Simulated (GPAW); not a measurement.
# Cost against accuracy in the optics of AlN

Aim: to see which settings the spectrum of AlN depends on, and what each costs.

Method: DFT, LDA, plane-wave PAW (GPAW data sets), scalar-relativistic, RPA, optical limit, in GPAW 26.7.0.

### 1. The structure

Symmetry: F-43m, No. 216, cubic system. The conventional cell has a = 4.368 Å, b = 4.368 Å, c = 4.368 Å, α = 90.00°, β = 90.00°, γ = 90.00°. Al has 4 N at 1.89 Å nearest. N has 4 Al at 1.89 Å nearest. Farther neighbours and most contacts between anions are not listed.

As a file:

```cif
data_structure
_symmetry_space_group_name_H-M 'F-43m'
_symmetry_Int_Tables_number 216
_cell_length_a 4.3680
_cell_length_b 4.3680
_cell_length_c 4.3680
_cell_angle_alpha 90.000
_cell_angle_beta 90.000
_cell_angle_gamma 90.000
_cell_volume 83.34
loop_
_atom_site_label
_atom_site_type_symbol
_atom_site_symmetry_multiplicity
_atom_site_Wyckoff_symbol
_atom_site_fract_x
_atom_site_fract_y
_atom_site_fract_z
_atom_site_occupancy
Al1 Al 4 a 0.00000 0.00000 0.00000 1
N1 N 4 d 0.25000 0.25000 0.75000 1
```

### 2. Ground state

First the ground state: is it a metal or has it a gap?

This step: DFT, LDA, plane-wave PAW (GPAW data sets), scalar-relativistic, ground state (GPAW 26.7.0).

gs.py

```python
from ase import Atoms
from ase.dft.bandgap import bandgap
from gpaw import GPAW, PW, FermiDirac

atoms = Atoms(['Al', 'N'],
              cell=[[0.000000000000, 2.183993559600, 2.183993559600],
                    [2.183993559600, 0.000000000000, 2.183993559600],
                    [2.183993559600, 2.183993559600, 0.000000000000]],
              scaled_positions=[[0.000000000000, 0.000000000000, 0.000000000000],
                                [0.250000000000, 0.250000000000, 0.250000000000]],
              pbc=[True, True, True])
atoms.calc = GPAW(mode=PW(500), xc='LDA', kpts={'size': (9, 9, 9), 'gamma': True},
                  occupations=FermiDirac(0.05), maxiter=150, txt='gs.txt')
print('energy (eV)', atoms.get_potential_energy())
print('Fermi level (eV)', atoms.calc.get_fermi_level())
print('valence electrons', atoms.calc.get_number_of_electrons())
print('gap (eV)', bandgap(atoms.calc, output=None)[0])
print('direct gap (eV)', bandgap(atoms.calc, direct=True, output=None)[0])
atoms.calc.write('gs.gpw')
```

Run with:

```
OMP_NUM_THREADS=1 python gs.py
```

Numbers of over 12 decimals in the logs are rounded to 6 here.

Output:

```text
__  _  _
 | _ |_)|_||  |
 |__||  | ||/\| - 26.7.0

Versions:
  Python: 3.12.14
  ASE:    3.29.0
  Numpy:  2.5.5
  Scipy:  1.18.1
  Libxc:  7.0.0

Input parameters:
  mode=PW(ecut=500.0),
  kpts=MonkhorstPack(size=(9, 9, 9), gamma=True),
  maxiter=150,
  occupations=Occupations(name='fermi-dirac', width=0.05, fixmagmom=False),
  xc=XC(name='LDA')

Diagonalizing LCAO Hamiltonian
Converting LCAO to pw mode

           N
[...]
|          6 |        18.055 |     0.000 |
|          7 |        18.055 |     0.000 |

Gap: 3.392 eV
Transition (v -> c):
  (s=0, k=0, n=3, [0.00, 0.00, 0.00]) -> (s=0, k=30, n=4, [0.44, 0.44, 0.00])
Direct/indirect transitions are different
Direct gap: 4.173 eV
Transition at: (s=0, k=0, n=3, [0.00, 0.00, 0.00])

--- standard output ---
energy (eV) -15.749940
Fermi level (eV) 6.728586
valence electrons 8.0
gap (eV) 3.391886
direct gap (eV) 4.173131
[key lines of the parts left out:]
Converged in 8 steps
Free energy:     -15.749940
dipole moment: (-8.682594, -8.682594, -8.682594)  # |e|*Ang
```

Elapsed: 3.5 s, on 1 thread of Arm Neoverse V1, shared host; peak memory 0.12 GiB.

Read-outs, printed or worked out from the files:

```
energy                 : -15.75 eV
Fermi energy           : 6.729 eV
gap on the k-mesh      : 3.392 eV
direct gap on the mesh : 4.173 eV
electrons              : 8
```

There is a gap, 3.39 eV on this mesh (points off the mesh can give less), so no carriers' term is needed.

### 3. Bands for the response

At the fixed density, many empty bands are solved on the mesh of the response, since the spectrum sums over them.

This step: DFT, LDA, plane-wave PAW (GPAW data sets), scalar-relativistic, bands at fixed density (GPAW 26.7.0).

nscf.py

```python
from ase.dft.bandgap import bandgap
from gpaw import GPAW, FermiDirac

calc = GPAW('gs.gpw').fixed_density(kpts={'size': (14, 14, 14), 'gamma': True}, nbands=28, convergence={'bands': 22},
                                    occupations=FermiDirac(0.001), txt='nscf.txt')
print('gap (eV)', bandgap(calc, output=None)[0])
print('direct gap (eV)', bandgap(calc, direct=True, output=None)[0])
print('top band over the Fermi level (eV)', min(calc.get_eigenvalues(kpt=k)[21] for k in range(len(calc.get_ibz_k_points()))) - calc.get_fermi_level())
calc.write('full.gpw', mode='all')
```

Run with:

```
OMP_NUM_THREADS=1 python nscf.py
```

Output:

```text
Diagonalizing LCAO Hamiltonian
Converting LCAO to pw mode
convergence criteria:
- Maximum integral of absolute [eigenst]ate change: 4e-08 eV^2 / valence electron
maximum number of iterations: 150

SCF iterations
|iter     |      energy | eigst |  dens |
|iter:   1||             | +3.37 |       |
|iter:   2||             | +1.66 |       |
|iter:   3||             | -0.74 |       |
|iter:   4||             | -2.41 |       |
|iter:   5||             | -4.34 |       |
|iter:   6||             | -5.84 |       |
|iter:   7||             | -6.95 |       |
|iter:   8||             | -8.01c|       |
SCF steps: 8
  __  _  _
 | _ |_)|_||  |
 |__||  | ||/\| - 26.7.0

Versions:
  Python: 3.12.14
  ASE:    3.29.0
  Numpy:  2.5.5
  Scipy:  1.18.1
  Libxc:  7.0.0

Input parameters:
  mode=PW(ecut=500.0),
  convergence={'bands': 22},
  gpts=array([16, 16, 16]),
  kpts=MonkhorstPack(size=(14, 14, 14), gamma=True),
  maxiter=150,
  nbands=28,
  occupations=Occupations(name='fermi-dirac', width=0.001, fixmagmom=False),
  parallel={},
  xc=XC(name='LDA')

--- standard output ---
gap (eV) 3.207136
direct gap (eV) 4.173131
top band over the Fermi level (eV) 40.737726
```

Wall time 19 s (1 thread); peak memory 0.16 GiB.

Numbers from this step:

| Quantity | Value |
| --- | --- |
| gap on the k-mesh | 3.207 eV |

### 4. Dielectric function, RPA

Transitions between filled and empty bands, summed over the zone, give the optical response, so mesh, band count and broadening shape it.

The induced potential is part of this response.

This step: DFT, LDA, plane-wave PAW (GPAW data sets), scalar-relativistic, RPA, optical limit (GPAW 26.7.0).

df.py

```python
from gpaw.response.df import DielectricFunction

df = DielectricFunction('full.gpw', frequencies={'type': 'nonlinear', 'domega0': 0.03, 'omega2': 8},
                        ecut=50,
                        eta=0.15,
                        nbands=22,
                        txt='df.txt')
for direction in ['x']:
    df.get_dielectric_function(xc='RPA', direction=direction, filename=f'df_{direction}.csv')
```

Run with:

```
OMP_NUM_THREADS=1 python df.py
```

Output:

```text
Using integrator: PointIntegrator
NonLinearFrequencyDescriptor(from 0.000 to 62.602 eV, 493 points)
Nonperiodic BCs:  [False False False]
Using integrator: PointIntegrator
NonLinearFrequencyDescriptor(from 0.000 to 62.602 eV, 493 points)
Nonperiodic BCs:  [False False False]

Calculating chi0 body with:
    Ground state adapter containing:
    Number of spins: 1
    Number of kpoints: 2744
    Number of irreducible kpoints: 104
    Number of completely occupied states: 4
    Number of partially occupied states: 4

    Linear response parametrization:
    q_c: [0.0, 0.0, 0.0]
[...]
Calculating chi0 optical extensions with:
    Ground state adapter containing:
    Number of spins: 1
    Number of kpoints: 2744
    Number of irreducible kpoints: 104
    Number of completely occupied states: 4
    Number of partially occupied states: 4

    Linear response parametrization:
    Number of frequency points: 493
    Planewave cutoff: 50.0
    Number of bands: 22
    Number of planewaves: 15
    Broadening (eta): 0.15
Integrating chi0 head and wings.

Symmetries of q_c:
    Direct symmetries (Uq -> q): 24
    Indirect symmetries (TUq -> q): 24
In total 48 allowed symmetries.

104 groups of equivalent kpoints. 96.209913% reduction.

Integral kind: spectral function wings
```

The job ended after 3.6 s (1 thread; peak memory 0.2 GiB).

This step gave:

- electronic dielectric constant ε∞, mean over x, y and z (by symmetry where fewer were run): 4.483
- main peak of Im epsilon, first axis: 7.275 eV

The Im ε, E ∥ x has structure finer than the step of the table below, so its rows give means over 0.5 eV, whole bins alone (the curve runs from 0 to 14.0 eV). Peaks (eV: height): 7.27: 7.61, 10.88: 4.79, 12.50: 4.78.

Values under the direct gap are tails of Lorentzian lines. Im ε, E ∥ x against photon energy; means over each step:

| photon energy (eV) | Im ε, E ∥ x |
| --- | --- |
| 0.5 | 0.00820 |
| 1.0 | 0.0170 |
| 1.5 | 0.0270 |
| 2.0 | 0.0393 |
| 2.5 | 0.0558 |
| 3.0 | 0.0803 |
| 3.5 | 0.125 |
| 4.0 | 0.278 |
| 4.5 | 0.788 |
| 5.0 | 1.58 |
| 5.5 | 2.90 |
| 6.0 | 3.88 |
| 6.5 | 5.31 |
| 7.0 | 6.45 |
| 7.5 | 7.09 |
| 8.0 | 6.78 |
| 8.5 | 3.86 |
| 9.0 | 2.93 |
| 9.5 | 4.00 |
| 10.0 | 4.33 |
| 10.5 | 3.89 |
| 11.0 | 4.69 |
| 11.5 | 3.98 |
| 12.0 | 4.11 |
| 12.5 | 4.57 |
| 13.0 | 4.36 |
| 13.5 | 3.41 |

### 5. Scissors of 0.4 eV

The gap is opened by hand; the transitions move up and the static response falls.

Edit df.py of step 4 so:

```diff
@@ -6,2 +6,3 @@
                         nbands=22,
+                        eshift=0.4,
                         txt='df.txt')
```

Run with:

```
OMP_NUM_THREADS=1 python df.py
```

Output:

```text
Using integrator: PointIntegrator
NonLinearFrequencyDescriptor(from 0.000 to 62.602 eV, 493 points)
Nonperiodic BCs:  [False False False]
Using integrator: PointIntegrator
NonLinearFrequencyDescriptor(from 0.000 to 62.602 eV, 493 points)
Nonperiodic BCs:  [False False False]

Calculating chi0 body with:
    Ground state adapter containing:
    Number of spins: 1
    Number of kpoints: 2744
    Number of irreducible kpoints: 104
    Number of completely occupied states: 4
    Number of partially occupied states: 4

    Linear response parametrization:
    q_c: [0.0, 0.0, 0.0]
[...]
Calculating chi0 optical extensions with:
    Ground state adapter containing:
    Number of spins: 1
    Number of kpoints: 2744
    Number of irreducible kpoints: 104
    Number of completely occupied states: 4
    Number of partially occupied states: 4

    Linear response parametrization:
    Number of frequency points: 493
    Planewave cutoff: 50.0
    Number of bands: 22
    Number of planewaves: 15
    Broadening (eta): 0.15
Integrating chi0 head and wings.

Symmetries of q_c:
    Direct symmetries (Uq -> q): 24
    Indirect symmetries (TUq -> q): 24
In total 48 allowed symmetries.

104 groups of equivalent kpoints. 96.209913% reduction.

Integral kind: spectral function wings
```

Elapsed: 3.6 s, on 1 thread; peak memory 0.2 GiB.

Read-outs, printed or worked out from the files:

| Item | Value |
| --- | --- |
| electronic dielectric constant ε∞, mean over x, y and z (by symmetry where fewer were run) | 4.331 |
| main peak of Im epsilon, first axis | 7.674 eV |

The runs together. The Im ε by photon energy; read off at these points:

| photon energy (eV) | base run | scissors of 0.4 eV |
| --- | --- | --- |
| 0.000 | 0 | 0 |
| 0.250 | 0.00406 | 0.00344 |
| 0.500 | 0.00818 | 0.00693 |
| 0.750 | 0.0124 | 0.0105 |
| 1.000 | 0.0169 | 0.0143 |
| 1.250 | 0.0217 | 0.0182 |
| 1.500 | 0.0269 | 0.0225 |
| 1.750 | 0.0327 | 0.0271 |
| 2.000 | 0.0392 | 0.0323 |
| 2.250 | 0.0467 | 0.0381 |
| 2.500 | 0.0555 | 0.0447 |
| 2.750 | 0.0662 | 0.0525 |
| 3.000 | 0.0796 | 0.0618 |
| 3.250 | 0.0972 | 0.0733 |
| 3.500 | 0.122 | 0.0880 |
| 3.750 | 0.163 | 0.108 |
| 4.000 | 0.259 | 0.138 |
| 4.250 | 0.428 | 0.191 |
| 4.500 | 0.823 | 0.342 |
| 4.750 | 1.09 | 0.498 |
| 5.000 | 1.54 | 1.03 |
| 5.250 | 2.34 | 1.17 |
| 5.500 | 2.95 | 1.81 |
| 5.750 | 3.47 | 2.59 |
| 6.000 | 3.67 | 3.06 |
| 6.250 | 4.68 | 3.82 |
| 6.500 | 5.38 | 3.81 |
| 6.750 | 5.61 | 4.98 |
| 7.000 | 6.36 | 5.59 |
| 7.250 | 7.58 | 5.68 |
| 7.500 | 6.79 | 6.96 |
| 7.670 | 7.02 | 7.61 |
| 7.750 | 6.90 | 7.44 |
| 7.966 | 7.55 | 6.83 |
| 8.000 | 7.40 | 6.92 |
| 8.250 | 5.27 | 7.13 |
| 8.500 | 3.84 | 6.60 |
| 8.750 | 2.69 | 4.61 |
| 9.000 | 2.84 | 3.34 |
| 9.250 | 3.46 | 2.59 |
| 9.500 | 3.90 | 3.17 |
| 9.684 | 4.64 | 3.49 |
| 9.750 | 4.63 | 3.56 |
| 10.000 | 4.49 | 4.34 |
| 10.250 | 3.73 | 4.59 |
| 10.500 | 3.85 | 4.17 |
| 10.750 | 4.37 | 3.81 |
| 10.881 | 4.79 | 3.90 |
| 11.000 | 4.72 | 3.84 |
| 11.250 | 4.42 | 4.75 |
| 11.500 | 3.83 | 4.76 |
| 11.750 | 4.09 | 3.95 |
| 12.000 | 4.05 | 3.99 |
| 12.250 | 4.26 | 4.00 |
| 12.500 | 4.78 | 4.25 |
| 12.750 | 4.49 | 4.44 |
| 12.916 | 4.45 | 4.78 |
| 13.000 | 4.54 | 4.64 |
| 13.250 | 3.81 | 4.44 |
| 13.500 | 3.41 | 4.40 |
| 13.750 | 2.97 | 3.69 |

ε∞ goes from 4.48 to 4.33 and the main peak goes from 7.27 to 7.67 eV, at about the same cost with the bands' step included (this step alone took 3.6 s, against 3.6 s).

### 6. Scissors of 0.8 eV

Edit df.py of step 5 so:

```diff
@@ -6,3 +6,3 @@
                         nbands=22,
-                        eshift=0.4,
+                        eshift=0.8,
                         txt='df.txt')
```

Run with:

```
OMP_NUM_THREADS=1 python df.py
```

Output:

```text
Using integrator: PointIntegrator
NonLinearFrequencyDescriptor(from 0.000 to 62.602 eV, 493 points)
Nonperiodic BCs:  [False False False]
Using integrator: PointIntegrator
NonLinearFrequencyDescriptor(from 0.000 to 62.602 eV, 493 points)
Nonperiodic BCs:  [False False False]

Calculating chi0 body with:
    Ground state adapter containing:
    Number of spins: 1
    Number of kpoints: 2744
    Number of irreducible kpoints: 104
    Number of completely occupied states: 4
    Number of partially occupied states: 4

    Linear response parametrization:
    q_c: [0.0, 0.0, 0.0]
[...]
Calculating chi0 optical extensions with:
    Ground state adapter containing:
    Number of spins: 1
    Number of kpoints: 2744
    Number of irreducible kpoints: 104
    Number of completely occupied states: 4
    Number of partially occupied states: 4

    Linear response parametrization:
    Number of frequency points: 493
    Planewave cutoff: 50.0
    Number of bands: 22
    Number of planewaves: 15
    Broadening (eta): 0.15
Integrating chi0 head and wings.

Symmetries of q_c:
    Direct symmetries (Uq -> q): 24
    Indirect symmetries (TUq -> q): 24
In total 48 allowed symmetries.

104 groups of equivalent kpoints. 96.209913% reduction.

Integral kind: spectral function wings
```

Run time: 3.6 s. Hardware: 1 thread; peak memory 0.2 GiB.

Numbers from this step:

```
electronic dielectric constant ε∞, mean over x, y and z (by symmetry where fewer were run) : 4.193
main peak of Im epsilon, first axis                                                        : 8.072 eV
```

The Im ε has structure finer than the step of the table below, so its rows give means over 0.5 eV, whole bins alone (the curve runs from 0 to 14.0 eV). Peaks (eV: height): base run 7.27: 7.61, 10.88: 4.79, 12.50: 4.78; scissors of 0.8 eV 8.09: 7.60, 11.71: 4.79, 13.34: 4.76.

The runs together. The Im ε by photon energy; means over each step:

| photon energy (eV) | base run | scissors of 0.8 eV |
| --- | --- | --- |
| 0.5 | 0.00820 | 0.00594 |
| 1.0 | 0.0170 | 0.0122 |
| 1.5 | 0.0270 | 0.0191 |
| 2.0 | 0.0393 | 0.0271 |
| 2.5 | 0.0558 | 0.0370 |
| 3.0 | 0.0803 | 0.0500 |
| 3.5 | 0.125 | 0.0684 |
| 4.0 | 0.278 | 0.0979 |
| 4.5 | 0.788 | 0.162 |
| 5.0 | 1.58 | 0.413 |
| 5.5 | 2.90 | 1.06 |
| 6.0 | 3.88 | 2.14 |
| 6.5 | 5.31 | 3.36 |
| 7.0 | 6.45 | 4.39 |
| 7.5 | 7.09 | 5.63 |
| 8.0 | 6.78 | 7.10 |
| 8.5 | 3.86 | 7.01 |
| 9.0 | 2.93 | 5.78 |
| 9.5 | 4.00 | 3.07 |
| 10.0 | 4.33 | 3.32 |
| 10.5 | 3.89 | 4.41 |
| 11.0 | 4.69 | 4.03 |
| 11.5 | 3.98 | 4.24 |
| 12.0 | 4.11 | 4.42 |
| 12.5 | 4.57 | 3.99 |
| 13.0 | 4.36 | 4.30 |
| 13.5 | 3.41 | 4.58 |

ε∞ goes from 4.48 to 4.19 and the main peak goes from 7.27 to 8.07 eV, at about the same cost with the bands' step included (this step alone took 3.6 s, against 3.6 s).

### 7. Scissors of 1.2 eV

Edit df.py of step 6 so:

```diff
@@ -6,3 +6,3 @@
                         nbands=22,
-                        eshift=0.8,
+                        eshift=1.2,
                         txt='df.txt')
```

Run with:

```
OMP_NUM_THREADS=1 python df.py
```

Output:

```text
Using integrator: PointIntegrator
NonLinearFrequencyDescriptor(from 0.000 to 62.602 eV, 493 points)
Nonperiodic BCs:  [False False False]
Using integrator: PointIntegrator
NonLinearFrequencyDescriptor(from 0.000 to 62.602 eV, 493 points)
Nonperiodic BCs:  [False False False]

Calculating chi0 body with:
    Ground state adapter containing:
    Number of spins: 1
    Number of kpoints: 2744
    Number of irreducible kpoints: 104
    Number of completely occupied states: 4
    Number of partially occupied states: 4

    Linear response parametrization:
    q_c: [0.0, 0.0, 0.0]
[...]
Calculating chi0 optical extensions with:
    Ground state adapter containing:
    Number of spins: 1
    Number of kpoints: 2744
    Number of irreducible kpoints: 104
    Number of completely occupied states: 4
    Number of partially occupied states: 4

    Linear response parametrization:
    Number of frequency points: 493
    Planewave cutoff: 50.0
    Number of bands: 22
    Number of planewaves: 15
    Broadening (eta): 0.15
Integrating chi0 head and wings.

Symmetries of q_c:
    Direct symmetries (Uq -> q): 24
    Indirect symmetries (TUq -> q): 24
In total 48 allowed symmetries.

104 groups of equivalent kpoints. 96.209913% reduction.

Integral kind: spectral function wings
```

Elapsed: 3.6 s, on 1 thread; peak memory 0.2 GiB.

This step gave:

| Property | Result |
| --- | --- |
| electronic dielectric constant ε∞, mean over x, y and z (by symmetry where fewer were run) | 4.067 |
| main peak of Im epsilon, first axis | 8.476 eV |

The Im ε has structure finer than the step of the table below, so its rows give means over 0.5 eV, whole bins alone (the curve runs from 0 to 14.0 eV). Peaks (eV: height): base run 7.27: 7.61, 10.88: 4.79, 12.50: 4.78; scissors of 1.2 eV 8.45: 7.61, 12.10: 4.79, 13.69: 4.79.

The runs together. Table of Im ε by photon energy; means over each step:

| photon energy (eV) | base run | scissors of 1.2 eV |
| --- | --- | --- |
| 0.5 | 0.00820 | 0.00513 |
| 1.0 | 0.0170 | 0.0105 |
| 1.5 | 0.0270 | 0.0164 |
| 2.0 | 0.0393 | 0.0231 |
| 2.5 | 0.0558 | 0.0311 |
| 3.0 | 0.0803 | 0.0412 |
| 3.5 | 0.125 | 0.0548 |
| 4.0 | 0.278 | 0.0746 |
| 4.5 | 0.788 | 0.108 |
| 5.0 | 1.58 | 0.191 |
| 5.5 | 2.90 | 0.525 |
| 6.0 | 3.88 | 1.20 |
| 6.5 | 5.31 | 2.42 |
| 7.0 | 6.45 | 3.51 |
| 7.5 | 7.09 | 4.73 |
| 8.0 | 6.78 | 5.82 |
| 8.5 | 3.86 | 7.20 |
| 9.0 | 2.93 | 7.11 |
| 9.5 | 4.00 | 5.09 |
| 10.0 | 4.33 | 2.88 |
| 10.5 | 3.89 | 3.54 |
| 11.0 | 4.69 | 4.53 |
| 11.5 | 3.98 | 3.91 |
| 12.0 | 4.11 | 4.42 |
| 12.5 | 4.57 | 4.25 |
| 13.0 | 4.36 | 4.04 |
| 13.5 | 3.41 | 4.45 |

ε∞ goes from 4.48 to 4.07 and the main peak goes from 7.27 to 8.48 eV, at about the same cost with the bands' step included (this step alone took 3.6 s, against 3.6 s).

### 8. Scissors of 1.6 eV

Edit df.py of step 7 so:

```diff
@@ -6,3 +6,3 @@
                         nbands=22,
-                        eshift=1.2,
+                        eshift=1.6,
                         txt='df.txt')
```

Run with:

```
OMP_NUM_THREADS=1 python df.py
```

Output:

```text
Using integrator: PointIntegrator
NonLinearFrequencyDescriptor(from 0.000 to 62.602 eV, 493 points)
Nonperiodic BCs:  [False False False]
Using integrator: PointIntegrator
NonLinearFrequencyDescriptor(from 0.000 to 62.602 eV, 493 points)
Nonperiodic BCs:  [False False False]

Calculating chi0 body with:
    Ground state adapter containing:
    Number of spins: 1
    Number of kpoints: 2744
    Number of irreducible kpoints: 104
    Number of completely occupied states: 4
    Number of partially occupied states: 4

    Linear response parametrization:
    q_c: [0.0, 0.0, 0.0]
[...]
Calculating chi0 optical extensions with:
    Ground state adapter containing:
    Number of spins: 1
    Number of kpoints: 2744
    Number of irreducible kpoints: 104
    Number of completely occupied states: 4
    Number of partially occupied states: 4

    Linear response parametrization:
    Number of frequency points: 493
    Planewave cutoff: 50.0
    Number of bands: 22
    Number of planewaves: 15
    Broadening (eta): 0.15
Integrating chi0 head and wings.

Symmetries of q_c:
    Direct symmetries (Uq -> q): 24
    Indirect symmetries (TUq -> q): 24
In total 48 allowed symmetries.

104 groups of equivalent kpoints. 96.209913% reduction.

Integral kind: spectral function wings
```

Run time: 3.6 s. Hardware: 1 thread; peak memory 0.2 GiB.

Read-outs, printed or worked out from the files:

| Item | Value |
| --- | --- |
| electronic dielectric constant ε∞, mean over x, y and z (by symmetry where fewer were run) | 3.951 |
| main peak of Im epsilon, first axis | 8.872 eV |

(Continued in part 2 of 2.)

[Machine, clock and banner lines and Python warnings are left out of the logs.]

[Logs are printed without paths, hosts, clocks, repeated set-up lines and the standing remarks that a program may print on its own settings, such as how far it seeks lower states.]

[Hosts, paths, dates, database ids (printed as entryN), source tags and the programs' standing remarks are cut or masked in the printed files.]
